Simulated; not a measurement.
# LiMg (R-3m): phonon inputs changed, part 2 of 2

Which inputs matter for the phonons of LiMg (R-3m), and which break the run?

DFT PBEsol, scalar-relativistic, plane waves, norm-conserving pseudopotentials.

So far. Step 2 (Linear response at the zone centre): Before it was imposed, the acoustic sum rule was missed by 0.0051 eV/Å². Small misses are needed for a sound result but don't prove that mesh and cutoff are converged. The lowest optical mode is real, 156 cm⁻¹.

## (6) Test: Fermi-Dirac smearing 0.025 eV

The change under test: Fermi-Dirac smearing 0.025 eV. Smearing changes how the states near the Fermi level or the gap screen a displacement. Against the base run the input also has a 2×2×2 q mesh and a 16×16×16 k mesh.

input.yaml reads:

```yaml
crystal:
  lattice:
    - [1.5484913973, 0.8940219251, 5.0177826427]
    - [-1.5484913973, 0.8940219251, 5.0177826427]
    - [0.0, -1.7880438502, 5.0177826427]
  atoms:
    - { symbol: Li, position: [0.0, 0.0, 0.0] }
    - { symbol: Mg, position: [0.5, 0.5, 0.5] }
kpoints:
  mp_grid: { grid: [16, 16, 16] }
hamiltonian:
  xc: pbesol
  pseudopotentials: { kind: nc }
scf:
  occupations: { method: fermi_dirac, width: 0.025 }
output:
  eigenvalues: true
phonons:
  method: dfpt
  qmesh: [2, 2, 2]
  temperatures: { t_max: 1000, t_step: 50 }
  qpath:
    path:
      - [[0.0, 0.0, 0.0], [0.5, 0.5, 0.5], [0.81217013, 0.18782987, 0.5]]
      - [[0.5, -0.18782987, 0.18782987], [0.5, 0.0, 0.0], [0.0, 0.0, 0.0], [0.34391493, -0.34391493, 0.0]]
      - [[0.65608507, 0.0, 0.34391493], [0.5, 0.0, 0.5], [0.0, 0.0, 0.0]]
    npoints: 10
```

Command:

```console
$ dft run input.yaml --threads 4 --pin off --max-ram 7168MiB --backend cpu --events-out ev --progress --plain --runs-dir out
```

Numbers of over 12 decimals in the logs are rounded to 6 here.

What it wrote:

```text
Engine: dft, aarch64-unknown-linux-gnu
Pseudopotentials: kind: nc
Pseudopotential: Li, nc, valence charge 3, recommended cutoff 1006.821291 eV (normal), Li.nc.paw (PseudoDojo's, or run here from an input of PseudoDojo's: the run reads no file of this project's for it)
Pseudopotential: Mg, nc, valence charge 10, recommended cutoff 1142.878222 eV (normal), Mg.nc.paw (PseudoDojo's, or run here from an input of PseudoDojo's: the run reads no file of this project's for it)
Functional definition: PBEsol
  exchange = pbesol_x
  correlation = pbesol_c
Crystal: 2 atoms, lattice volume = 41.679 Å³
Basis set: ecut = 1142.878222 eV, 3663 PW (Γ), exchange–correlation on 120×120×120 points (8 copies of the dense FFT grid, shifted against one another)
Bands: 11, of which v1, the nominal top of the filled ones, is band 7 counted from 1 (6 counted from 0)
Symmetry: 12 space group operations
k-points: 417 of 4096
Non-local potential: Li, projectors of the file, l = 0: 2, l = 1: 2
Non-local potential: Mg, projectors of the file, l = 0: 2, l = 1: 2
Initial density: superposition of atomic densities (chi_scale 0.1, normalization cell, long waves kept (reshape's long-wave potential 0.00 eV rms))
Initial wavefunctions: pseudopotential atomic-orbital guess
Functional: x = pbesol(κ = 0.804, μ = 0.123457), c = pbesol(β = 0.046)
SCF iter   1: F=—  HF=-1808.703340 eV  |F-HF|=—  |Δ(HF+E_count)|=         —  Δρ=1.77e-2  dr2=5.29e-1  ethr=3.10e-3  ⟨swp⟩=5.9  Hψ=32949  notcnv=0
preconditioner: auto → none  [metal: Δε(μ)=0.011 eV  Ē_g=7.343 eV  σ=0.025 eV  W_gap=0.11  n_scr=2 (ndim 8)  ℏωp=10.0 eV  f_vac=0.000  D(μ)=0.90/eV (n_scr^D=2)  sad-step TF]
SCF iter   2: F=—  HF=-1808.616792 eV  |F-HF|=—  |Δ(HF+E_count)|=   8.65e-2  Δρ=1.20e-2  dr2=2.56e-1  ethr=3.10e-3  ⟨swp⟩=1.0  Hψ=7923  notcnv=0
SCF iter   3: F=—  HF=-1808.534738 eV  |F-HF|=—  |Δ(HF+E_count)|=   8.21e-2  Δρ=2.23e-3  dr2=7.70e-3  ethr=1.97e-3  ⟨swp⟩=2.0  Hψ=6635  notcnv=0  defer=8
SCF iter   4: F=—  HF=-1808.532431 eV  |F-HF|=—  |Δ(HF+E_count)|=   2.31e-3  Δρ=4.64e-4  dr2=2.41e-5  ethr=5.92e-5  ⟨swp⟩=2.7  Hψ=8256  notcnv=0  defer=97
SCF iter   5: F=—  HF=-1808.532437 eV  |F-HF|=—  |Δ(HF+E_count)|=   5.97e-6  Δρ=1.31e-4  dr2=3.88e-6  ethr=1.86e-7  ⟨swp⟩=2.6  Hψ=7173  notcnv=0  defer=97
SCF iter   6: F=—  HF=-1808.532442 eV  |F-HF|=—  |Δ(HF+E_count)|=   4.74e-6  Δρ=2.83e-5  dr2=9.31e-8  ethr=2.99e-8  ⟨swp⟩=2.1  Hψ=7018  notcnv=0  defer=97
SCF iter   7: F=—  HF=-1808.532393 eV  |F-HF|=—  |Δ(HF+E_count)|=   4.93e-5  Δρ=1.91e-6  dr2=4.58e-10  ethr=7.16e-10  ⟨swp⟩=2.0  Hψ=6953  notcnv=0  defer=97
SCF iter   8: F=—  HF=-1808.532393 eV  |F-HF|=—  |Δ(HF+E_count)|=  2.72e-10  Δρ=9.50e-7  dr2=1.09e-10  ethr=3.53e-12  ⟨swp⟩=2.0  Hψ=7255  notcnv=0  defer=97
SCF iter   9: F=-1808.532393 eV  HF=-1808.532393 eV  |F-HF|=0.00e0  |Δ(HF+E_count)|=  5.14e-11  Δρ=7.07e-8  dr2=7.76e-13  ethr=1.00e-12  ⟨swp⟩=6.4  Hψ=21113  notcnv=0
the search or the solves at the SCF's close seem to have found levels that the self-consistency loop had missed (the run counts 3). By its estimate they hold under 1e-12 electrons; where the run keeps them, the occupations were computed again with them
SCF 1 converged in 9 iterations: F = -1808.532393 eV  dr2 = 7.76e-13
phonons: the bands overlap, so this run is a metal and interpolates without the dipole-dipole term. If the crystal is really an insulator or semiconductor, its LO-TO splitting is missing
NSCF: frozen V_eff on 417 k-points
NSCF: frozen V_eff on 1098 k-points
DFPT response loops at q = (0, 0, 0) (fractional): preconditioner auto → Kerker (q_TF=auto, 2.247 Å⁻¹) (partly filled bands, converged f_vac=0.000); β = 1.00, the filter's whole step (`scf.mixing.beta` (0.50) is not read by the response loops under this deck's `scf.mixing.preconditioner`; to damp them name `kerker` or `kerker_dos`, under which they read `scf.mixing.beta`, and type it under 1.00, their step now; both keys bind the ground state too); Broyden in place of MSR1
NSCF: frozen V_eff on 2196 k-points
DFPT response loops at q = (0, 0, -0.5) (fractional): mixed as the last ones told, above
NSCF: frozen V_eff on 4104 k-points
DFPT response loops at q = (0, -0.5, -0.5) (fractional): mixed as the last ones told, above
phonons.qmesh, q = [0.0000, -0.5000, -0.5000]: its response loops start from zero, take more passes and end by a threshold: the memory limit or budget leaves too little room for the subspace of the ground state's own states beside the solves, or none could be made (phonons.method)
```

Elapsed: 6.5 min, on 4 threads of Arm Neoverse V1, shared host; peak memory 5.8 GiB.

The run was cut off at the time limit after its SCF cycle had converged; no result of it is taken.

The program's message: “Warning: RAYON_NUM_THREADS=4 ignor”

## (7) Summary of results

```yaml
highest_optical_mode_at_the_zone_centre_no_lo_to_term_base: 322 cm⁻¹
lowest_optical_zone_centre_mode_base: 156 cm⁻¹
```

What this shows: With one atom moved the modes at Γ move by up to 1.0 cm⁻¹, and the result is not to be trusted. With first element's mass doubled the run was stopped at its time limit after 387 s, which says nothing on the setting. With Gaussian smearing 0.3 eV the run was stopped at its time limit after 388 s, which says nothing on the setting. With Fermi-Dirac smearing 0.025 eV the run was stopped at its time limit after 387 s, which says nothing on the setting. With no gap, or one that is small against the smearing, the frequencies hang on the k mesh and the smearing, most of all near Kohn anomalies. The phonon runs are without spin polarisation, although the cell has an odd electron count. These are harmonic frequencies at zero temperature: anharmonic shifts, linewidths and thermal expansion are left out.

[Logs are printed without paths, hosts, clocks, repeated set-up lines and the standing remarks that a program may print on its own settings, such as how far it seeks lower states.]

[Hosts, paths, dates, database ids (printed as entryN), source tags and the programs' standing remarks are cut or masked in the printed files.]
